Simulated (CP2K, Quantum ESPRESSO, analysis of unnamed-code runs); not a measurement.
# Levels of Cl_i (8-fold void) in LiCl (Fm-3m), rung by rung (CP2K)

Question: at which Fermi levels does Cl_i (8-fold void) in LiCl (Fm-3m) change its charge, and how much of the answer depends on the basis and the functional? The model is a cell of 64 host atoms with 1 Cl put in.

Calculated with CP2K 2026.2; CP2K Gaussian and plane waves DFT, PBEsol, SR-DZVP basis, GTH potentials; charged supercells in a uniform background, point-charge correction with alignment at far sites; the defect is named by its starting site, which the atom put in leaves on relaxing, at some charges or all; energies and band edges count from a defect-free reference that was run again at each level.

## 1. The starting structure

The cell holds 65 atoms: 32 Li and 33 Cl. Cell: a = 10.168 Å, b = 10.168 Å, c = 10.168 Å, α = 90.0°, β = 90.0°, γ = 90.0°. It derives from LiCl (space group Fm-3m). Nearest the centre at fractional (0.375, 0.375, 0.374): Cl65 at 0.00 Å, Li19 at 2.20 Å, Cl8 at 2.20 Å, Li34 at 2.20 Å, Cl53 at 2.21 Å, Li12 at 2.21 Å, Cl31 at 2.21 Å, Cl46 at 2.21 Å.

Screening for the image-charge correction: ε∞ = 3.07, ε0 = 11.73, from a response run on this crystal (DFPT, PBEsol, Quantum ESPRESSO) at that run's own cell.

The cell's shortest repeat is 10.2 Å.

The lattice is that of the generated start and is not relaxed at this level, so the cell is under some stress. The defect cells started from host positions that belonged to a slightly different cell and were relaxed from there (far atoms can keep part of that offset, which is not corrected); the defect-free reference was therefore run again, with its atoms relaxed in this cell from the symmetric sites after random displacements of about 0.02 Å, and all energies, band edges, site potentials and the largest displacements by state count from it. The distances above are those of the first positions.

## 2. Band edges

Levels are counted from the valence top, which comes from the defect-free supercell, zone centre alone; the energy of the host comes from the defect-free supercell at the defects' own k-points, so that the host's part of the sampling error cancels.

The reference run again (same program, basis, grids and k-point as the defect cells; input and log not shown here) gives a total energy of -19569.830 eV, 0.009 eV below the mismatched cell, a highest filled level at 0.682 eV and a lowest empty one at 6.890 eV on its own zero.

The gap at this level is 6.21 eV.

Test of the sampling: at the zone centre alone the host's energy lies 8 meV an atom above its value on a dense mesh of the primitive cell, both taken in plane waves, close enough for the relaxations.

## 3. Relaxing each charge state

Each state starts from the atoms near the defect displaced at random, so that no symmetry of the ideal site is imposed. An odd electron count needs spin polarisation, and the total moment is held fixed to keep the state apart from its neighbours in spin. Charge −1 is shown in full.

defect.inp

```
&GLOBAL
  PROJECT defect
  RUN_TYPE GEO_OPT
  PRINT_LEVEL LOW
&END GLOBAL
&FORCE_EVAL
  METHOD QS
  &DFT
    BASIS_SET_FILE_NAME BASIS_MOLOPT
    POTENTIAL_FILE_NAME GTH_POTENTIALS
    CHARGE -1
    &MGRID
      CUTOFF 500
      REL_CUTOFF 45
      NGRIDS 5
    &END MGRID
    &QS
      METHOD GPW
      EPS_DEFAULT 1.0E-10
      EXTRAPOLATION USE_PREV_P
    &END QS
    &SCF
      SCF_GUESS ATOMIC
      EPS_SCF 1.0E-5
      MAX_SCF 150
      ADDED_MOS 16
      CHOLESKY OFF
      EPS_EIGVAL 1.0E-7
      &DIAGONALIZATION ON
        ALGORITHM STANDARD
      &END DIAGONALIZATION
      &MIXING ON
        METHOD BROYDEN_MIXING
        ALPHA 0.4
        BETA 1.5
        NBUFFER 8
      &END MIXING
      &SMEAR ON
        METHOD FERMI_DIRAC
        ELECTRONIC_TEMPERATURE [K] 116.045
      &END SMEAR
    &END SCF
    &XC
      &XC_FUNCTIONAL
        &GGA_X_PBE_SOL
        &END GGA_X_PBE_SOL
        &GGA_C_PBE_SOL
        &END GGA_C_PBE_SOL
      &END XC_FUNCTIONAL
    &END XC
    &PRINT
      &KPOINTS ON
      &END KPOINTS
      &MULLIKEN ON
        &EACH
          QS_SCF 0
          GEO_OPT 0
          CELL_OPT 0
          MD 0
        &END EACH
        ADD_LAST NUMERIC
      &END MULLIKEN
      &MO ON
        ENERGIES T
        OCCUPATION_NUMBERS T
        &EACH
          QS_SCF 0
          GEO_OPT 0
          CELL_OPT 0
          MD 0
        &END EACH
        ADD_LAST NUMERIC
      &END MO
      &E_DENSITY_CUBE ON
        STRIDE 2 2 2
        &EACH
          QS_SCF 0
          GEO_OPT 0
          CELL_OPT 0
          MD 0
        &END EACH
        ADD_LAST NUMERIC
      &END E_DENSITY_CUBE
      &V_HARTREE_CUBE ON
        STRIDE 2 2 2
        &EACH
          QS_SCF 0
          GEO_OPT 0
          CELL_OPT 0
          MD 0
        &END EACH
        ADD_LAST NUMERIC
      &END V_HARTREE_CUBE
    &END PRINT
  &END DFT
  &SUBSYS
    &CELL
      A 10.1684892000 0.0000000000 0.0000000000
      B 0.0000000000 10.1684892000 0.0000000000
      C 0.0000000000 0.0000000000 10.1684892000
      PERIODIC XYZ
    &END CELL
    &COORD
      Li  -0.0102277375 -0.0077383156 -0.0096362375
      Li  0.0120495237 2.5565639779 2.5829198911
      Li  2.5253024812 -0.0189644184 2.4909141162
      Li  2.5419240130 2.5726403152 -0.0521975217
      Cl  -0.0121537375 -0.0048553156 2.5373367625
      Cl  -0.0056787375 2.5427736844 -0.0104212375
      Cl  2.5374242625 -0.0098263156 -0.0085922375
      Cl  2.5502520040 2.5055050319 2.5028035942
      Li  -0.0105817375 -0.0153183156 5.0886337625
      Li  -0.0073687375 2.5364346844 7.6343077625
      Li  2.5339572625 -0.0116773156 7.6322627625
      Li  2.5044593554 2.5518326443 5.1114726337
      Cl  -0.0108247375 -0.0087563156 7.6360807625
      Cl  -0.0181569891 2.5398339525 5.0412151699
      Cl  2.5288999399 0.0071123674 5.1320693082
      Cl  2.5541244424 2.4934001627 7.6121702078
      Li  -0.0073087375 5.0904656844 -0.0063182375
      Li  -0.0128147375 7.6334016844 2.5387007625
      Li  2.5558082429 5.0967281320 2.4989722598
      Li  2.5405082625 7.6344466844 -0.0073902375
      Cl  -0.0260732508 5.1325723725 2.5521005209
      Cl  -0.0066917375 7.6347656844 -0.0083462375
      Cl  2.5080072270 5.0536525844 -0.0213290577
      Cl  2.5369183135 7.6076515502 2.5812963141
      Li  -0.0205780069 5.0591249290 5.0508587191
      Li  -0.0063627375 7.6328126844 7.6346417625
      Li  2.4991008714 5.1057575896 7.6393797300
      Li  2.5707828140 7.6543453945 5.0572119260
      Cl  -0.0072657375 5.0835626844 7.6380887625
      Cl  -0.0082257375 7.6337836844 5.0853777625
      Cl  2.5057385478 5.1240679343 5.0882041843
      Cl  2.5394242625 7.6350326844 7.6357337625
      Li  5.0806142625 -0.0078313156 -0.0089772375
      Li  5.0570230600 2.5451850546 2.5735179650
      Li  7.6283982625 -0.0012783156 2.5379747625
      Li  7.6361452625 2.5456506844 -0.0117152375
      Cl  5.1126241518 -0.0261551081 2.5744121267
      Cl  5.0735274726 2.5408622166 -0.0621012563
      Cl  7.6330522625 -0.0075863156 -0.0106852375
      Cl  7.5999071590 2.5322461988 2.5717894143
      Li  5.0611746380 -0.0356554191 5.0477438718
      Li  5.0677604001 2.5661640990 7.6637307787
      Li  7.6275272625 -0.0091283156 7.6376177625
      Li  7.6103895983 2.5450835943 5.1176855744
      Cl  5.0835692625 -0.0109273156 7.6359517625
      Cl  5.0834367342 2.5852455515 5.0857777327
      Cl  7.6350942625 -0.0087613156 5.0861307625
      Cl  7.6388462625 2.5387186844 7.6349107625
      Li  5.0388073206 5.0736999909 -0.0020100856
      Li  5.0818715621 7.5861811858 2.5417043160
      Li  7.6209969186 5.0668210773 2.5807749184
      Li  7.6316322625 7.6414356844 -0.0068652375
      Cl  5.0764274557 5.1314062192 2.5665820750
      Cl  5.0857902625 7.6370236844 -0.0060942375
      Cl  7.6323872625 5.0941796844 -0.0055182375
      Cl  7.6351832625 7.6385236844 2.5382747625
      Li  5.0889587885 5.1159931631 5.0579532828
      Li  5.0858402625 7.6323866844 7.6344037625
      Li  7.6385542625 5.0882826844 7.6400667625
      Li  7.6336482625 7.6333366844 5.0828207625
      Cl  5.0662715950 5.0711339138 7.6784473472
      Cl  5.1046834033 7.6403340606 5.1333055146
      Cl  7.6272830971 5.1360910646 5.0882320990
      Cl  7.6350022625 7.6347256844 7.6331747625
      Cl  3.7797896326 3.7786779636 3.8265393328
    &END COORD
    &KIND Li
      BASIS_SET DZVP-MOLOPT-SR-GTH-q3
      POTENTIAL GTH-PBE-q3
    &END KIND
    &KIND Cl
      BASIS_SET DZVP-MOLOPT-SR-GTH-q7
      POTENTIAL GTH-PBE-q7
    &END KIND
    &PRINT
      &ATOMIC_COORDINATES ON
      &END ATOMIC_COORDINATES
      &CELL ON
      &END CELL
    &END PRINT
  &END SUBSYS
  &PRINT
    &FORCES ON
    &END FORCES
  &END PRINT
&END FORCE_EVAL
&MOTION
  &GEO_OPT
    OPTIMIZER BFGS
    MAX_ITER 80
    MAX_FORCE [eV*angstrom^-1] 0.04
    RMS_FORCE [eV*angstrom^-1] 0.04
    MAX_DR 5.0E-2
    RMS_DR 3.0E-2
  &END GEO_OPT
  &PRINT
    &TRAJECTORY ON
    &END TRAJECTORY
    &CELL ON
    &END CELL
    &FORCES ON
    &END FORCES
    &RESTART OFF
    &END RESTART
    &RESTART_HISTORY OFF
    &END RESTART_HISTORY
  &END PRINT
&END MOTION
```

The run is started by

```sh
OMP_NUM_THREADS=1 cp2k.psmp -i defect.inp -o defect.out
```

Numbers of over 12 decimals in the logs are rounded to 6 here.

Log:

```text
CP2K| version string:                                       CP2K version 2026.2
 CP2K| Input file name                                                defect.inp

[...]
GLOBAL| Basis set file name                                        BASIS_MOLOPT
 GLOBAL| Potential file name                                      GTH_POTENTIALS
[...]
GLOBAL| Project name                                                     defect
 GLOBAL| Run type                                                        GEO_OPT
[...]
GLOBAL| Total number of message passing processes                             1
 GLOBAL| Number of threads for this process                                    1
[...]
CELL| Volume [angstrom^3]:                                          1051.403201
 CELL| Vector a [angstrom]:      10.168     0.000     0.000   |a| =    10.168489
 CELL| Vector b [angstrom]:       0.000    10.168     0.000   |b| =    10.168489
 CELL| Vector c [angstrom]:       0.000     0.000    10.168   |c| =    10.168489
 CELL| Angle (b,c), alpha [degree]:                                    90.000000
 CELL| Angle (a,c), beta  [degree]:                                    90.000000
 CELL| Angle (a,b), gamma [degree]:                                    90.000000
 CELL| Numerically orthorhombic:                                             YES
 CELL| Periodicity                                                           XYZ

[...]
TOTAL NUMBERS AND MAXIMUM NUMBERS

  Total number of            - Atomic kinds:                                   2
                             - Atoms:                                         65
                             - Shell sets:                                    65
                             - Shells:                                       293
                             - Primitive Cartesian functions:                292
                             - Cartesian basis functions:                    654
                             - Spherical basis functions:                    621

  Maximum angular momentum of- Orbital basis functions:                        2
                             - Local part of the GTH pseudopotential:          6
                             - Non-local part of the GTH pseudopotential:      2

 MODULE QUICKSTEP: ATOMIC COORDINATES IN ANGSTROM

   Atom Kind Element         X             Y             Z       Z(eff)     Mass
[... as in the input ...]

 SCF PARAMETERS         Density guess:                                    ATOMIC
                        --------------------------------------------------------
                        max_scf:                                             150
                        max_scf_history:                                       0
                        max_diis:                                              4
                        --------------------------------------------------------
                        eps_scf:                                        1.00E-05
                        eps_scf_history:                                0.00E+00
                        eps_diis:                                       1.00E-01
                        eps_eigval:                                     1.00E-07
                        --------------------------------------------------------
                        level_shift [a.u.]:                             0.000000
                        added MOs                                        16    0
                        --------------------------------------------------------
                        Mixing method:                            BROYDEN_MIXING
                                                charge density mixing in g-space
                        --------------------------------------------------------
                        Smear method:                                FERMI_DIRAC
                        Electronic temperature [K]:                        116.0
                        Electronic temperature [a.u.]:                  3.67E-04
                        Accuracy threshold:                             1.00E-10
                        --------------------------------------------------------
                        No outer SCF

 BFGS| Use rational function optimization for step estimation:                NO
 BFGS| Use model Hessian for initial guess:                                  YES
 BFGS| Restart Hessian:                                                       NO
 BFGS| Trust radius:                                                       0.472

[...]
***                     STARTING GEOMETRY OPTIMIZATION                      ***
 ***                                   BFGS                                  ***
[...]
Extrapolation method: initial_guess

 Number of electrons:                                                        328
 Number of occupied orbitals:                                                164
 Number of molecular orbitals:                                               180

 Number of orbital functions:                                                621
 Number of independent orbital functions:                                    621

 SCF WAVEFUNCTION OPTIMIZATION

  Step     Update method    Convergence         Total energy    Change
[...]
OPT| Maximum step size is converged                                         YES
 OPT|
 OPT| RMS step size                                                 0.0074970213
 OPT| Convergence limit for RMS step size                           0.0300000000
 OPT| RMS step size is converged                                             YES
 OPT|
 OPT| Maximum gradient                                              0.0006077062
 OPT| Convergence limit for maximum gradient                        0.0007778762
 OPT| Maximum gradient is converged                                          YES
 OPT|
 OPT| RMS gradient                                                  0.0002201443
 OPT| Convergence limit for RMS gradient                            0.0007778762
 OPT| RMS gradient is converged                                              YES
 OPT| **************************************************************************

[...]
***                    GEOMETRY OPTIMIZATION COMPLETED                      ***
[...]
write_final_structure: Optimization converged, writing XYZ file gladly:
  defect-FINAL-1_6.xyz

 write_final_structure: Optimization converged, writing CIF file gladly:
  defect-FINAL-1_6.cif

 write_final_structure: Done!

                    Reevaluating energy at the minimum

 Extrapolation method: previous_p

 Number of electrons:                                                        328
 Number of occupied orbitals:                                                164
 Number of molecular orbitals:                                               180

 Number of orbital functions:                                                621
 Number of independent orbital functions:                                    621

 SCF WAVEFUNCTION OPTIMIZATION

  Step     Update method    Convergence         Total energy    Change
  ------------------------------------------------------------------------------
     1 Broy./Diag. 0.40E+00     0.00002684      -733.9102701345 -7.34E+02
     2 Broy./Diag. 0.40E+00     0.00000310      -733.9102477360  2.24E-05

  *** SCF run converged in     2 steps ***

  Electronic density on regular grids:       -327.9999999998        0.0000000002
  Core density on regular grids:              326.9999999630       -0.0000000370
  Total charge density on r-space grids:       -1.0000000369
  Total charge density g-space grids:          -1.0000000369

  Overlap energy of the core charge distribution:               3.48e-12
  Self energy of the core charge distribution:              -1315.662587
  Core Hamiltonian energy:                                    268.473441
  Hartree energy:                                             467.415859
  Exchange-correlation energy:                               -154.136960
  Electronic entropic energy:                                  -0.000000
  Fermi energy:                                                 0.247140

  Total energy:                                              -733.910248
  Total energy (extrapolated to T->0):                       -733.910248

 MO| EIGENVALUES AND OCCUPATION NUMBERS
 MO|
 MO|  Index      Eigenvalue [a.u.]        Eigenvalue [eV]             Occupation
 [... lower levels ...]
 MO|    155               0.030933               0.841743               2.000000
 MO|    156               0.033199               0.903386               2.000000
 MO|    157               0.033314               0.906519               2.000000
 MO|    158               0.033698               0.916968               2.000000
 MO|    159               0.034053               0.926639               2.000000
 MO|    160               0.034170               0.929807               2.000000
 MO|    161               0.034832               0.947840               2.000000
 MO|    162               0.072857               1.982544               2.000000
 MO|    163               0.075751               2.061299               2.000000
 MO|    164               0.077312               2.103771               2.000000
[...]
MO|    176               0.332547               9.049076               0.000000
 MO|    177               0.332773               9.055215               0.000000
 MO|    178               0.336359               9.152782               0.000000
 MO|    179               0.336866               9.166577               0.000000
 MO|    180               0.337064               9.171977               0.000000
 MO| Sum:                                                             328.000000
 MO| E(Fermi):            0.247140 a.u.          6.725025 eV
 MO| Band gap:            0.181545 a.u.          4.940102 eV

 The electron density is written in Cube    file format to the file:

 defect-ELECTRON_DENSITY-1_6.cube

 !-----------------------------------------------------------------------------!
                     Mulliken Population Analysis

 #  Atom  Element  Kind  Atomic population                           Net charge
       1     Li       1          2.540200                              0.459800
       2     Li       1          2.581744                              0.418256
       3     Li       1          2.585973                              0.414027
       4     Li       1          2.587080                              0.412920
       5     Cl       2          7.441022                             -0.441022
       6     Cl       2          7.440575                             -0.440575
       7     Cl       2          7.440109                             -0.440109
       8     Cl       2          7.434144                             -0.434144
       9     Li       1          2.595189                              0.404811
      10     Li       1          2.594579                              0.405421
[...]
61     Cl       2          7.458666                             -0.458666
      62     Cl       2          7.458483                             -0.458483
      63     Cl       2          7.458609                             -0.458609
      64     Cl       2          7.448131                             -0.448131
      65     Cl       2          7.468306                             -0.468306
 # Total charge                            328.000000                 -1.000000

 !-----------------------------------------------------------------------------!

 ENERGY| Total FORCE_EVAL ( QS ) energy [hartree]           -733.910248
```

Run time: 12 min. Hardware: 1 thread of Arm Neoverse V2, shared host; peak memory 2.1 GiB.

The steps and moves of this run count from the displaced start.

Step by step:

```csv
step,energy less that of the first step (eV)
0,0.0000
1,-6.7107
2,-7.4383
3,-7.7041
4,-7.7364
5,-7.7457
6,-7.7522
```

The atoms that moved most (Å):

```csv
atom,dx,dy,dz,length
Cl46,0.381,-0.408,0.375,0.673
Cl8,-0.379,-0.353,-0.370,0.636
Cl31,-0.352,0.360,0.378,0.630
Cl53,0.363,0.323,-0.375,0.614
Li50,0.044,0.119,-0.034,0.132
Li2,-0.082,-0.049,-0.080,0.125
Cl7,-0.002,-0.078,-0.083,0.114
Cl30,-0.081,0.080,0.003,0.114
```

Neighbours of Cl65 at the end:

```csv
atom,distance (Å)
Li12,2.268
Li19,2.274
Li57,2.281
Li34,2.282
Cl31,2.851
Cl8,2.852
Cl46,2.858
Cl53,2.868
```

Energies on the run's own zero. States near gap, by row:

```csv
spin,k,band,energy (eV),filled by count
both,0,160,0.9298,1
both,0,161,0.9478,1
both,0,162,1.982,1
both,0,163,2.061,1
both,0,164,2.104,1
both,0,165,7.044,0
both,0,166,7.916,0
both,0,167,7.919,0
both,0,168,7.921,0
```

[end of part 1 of 2]

[Logs are printed without paths, hosts, clocks, repeated set-up lines and the standing remarks that a program may print on its own settings, such as how far it seeks lower states.]

[Hosts, paths, dates, database ids (printed as entryN), source tags and the programs' standing remarks are cut or masked in the printed files.]

[For some hosts the program warned that the k-mesh of the response run may be too coarse for force constants and the static dielectric constant; such warnings are not shown here.]

[Charge tables in the logs are Mulliken or Hirshfeld populations, whose sizes and signs can differ; where basis functions stand at a vacancy, SIESTA counts their charge against the missing atom's valence.]

[In relaxation paths of CP2K, step 0 can be the structure after the first move, since the trajectory file begins there, and the last row can be the final structure solved once more.]

[This study's Quantum ESPRESSO runs used version 7.5.]
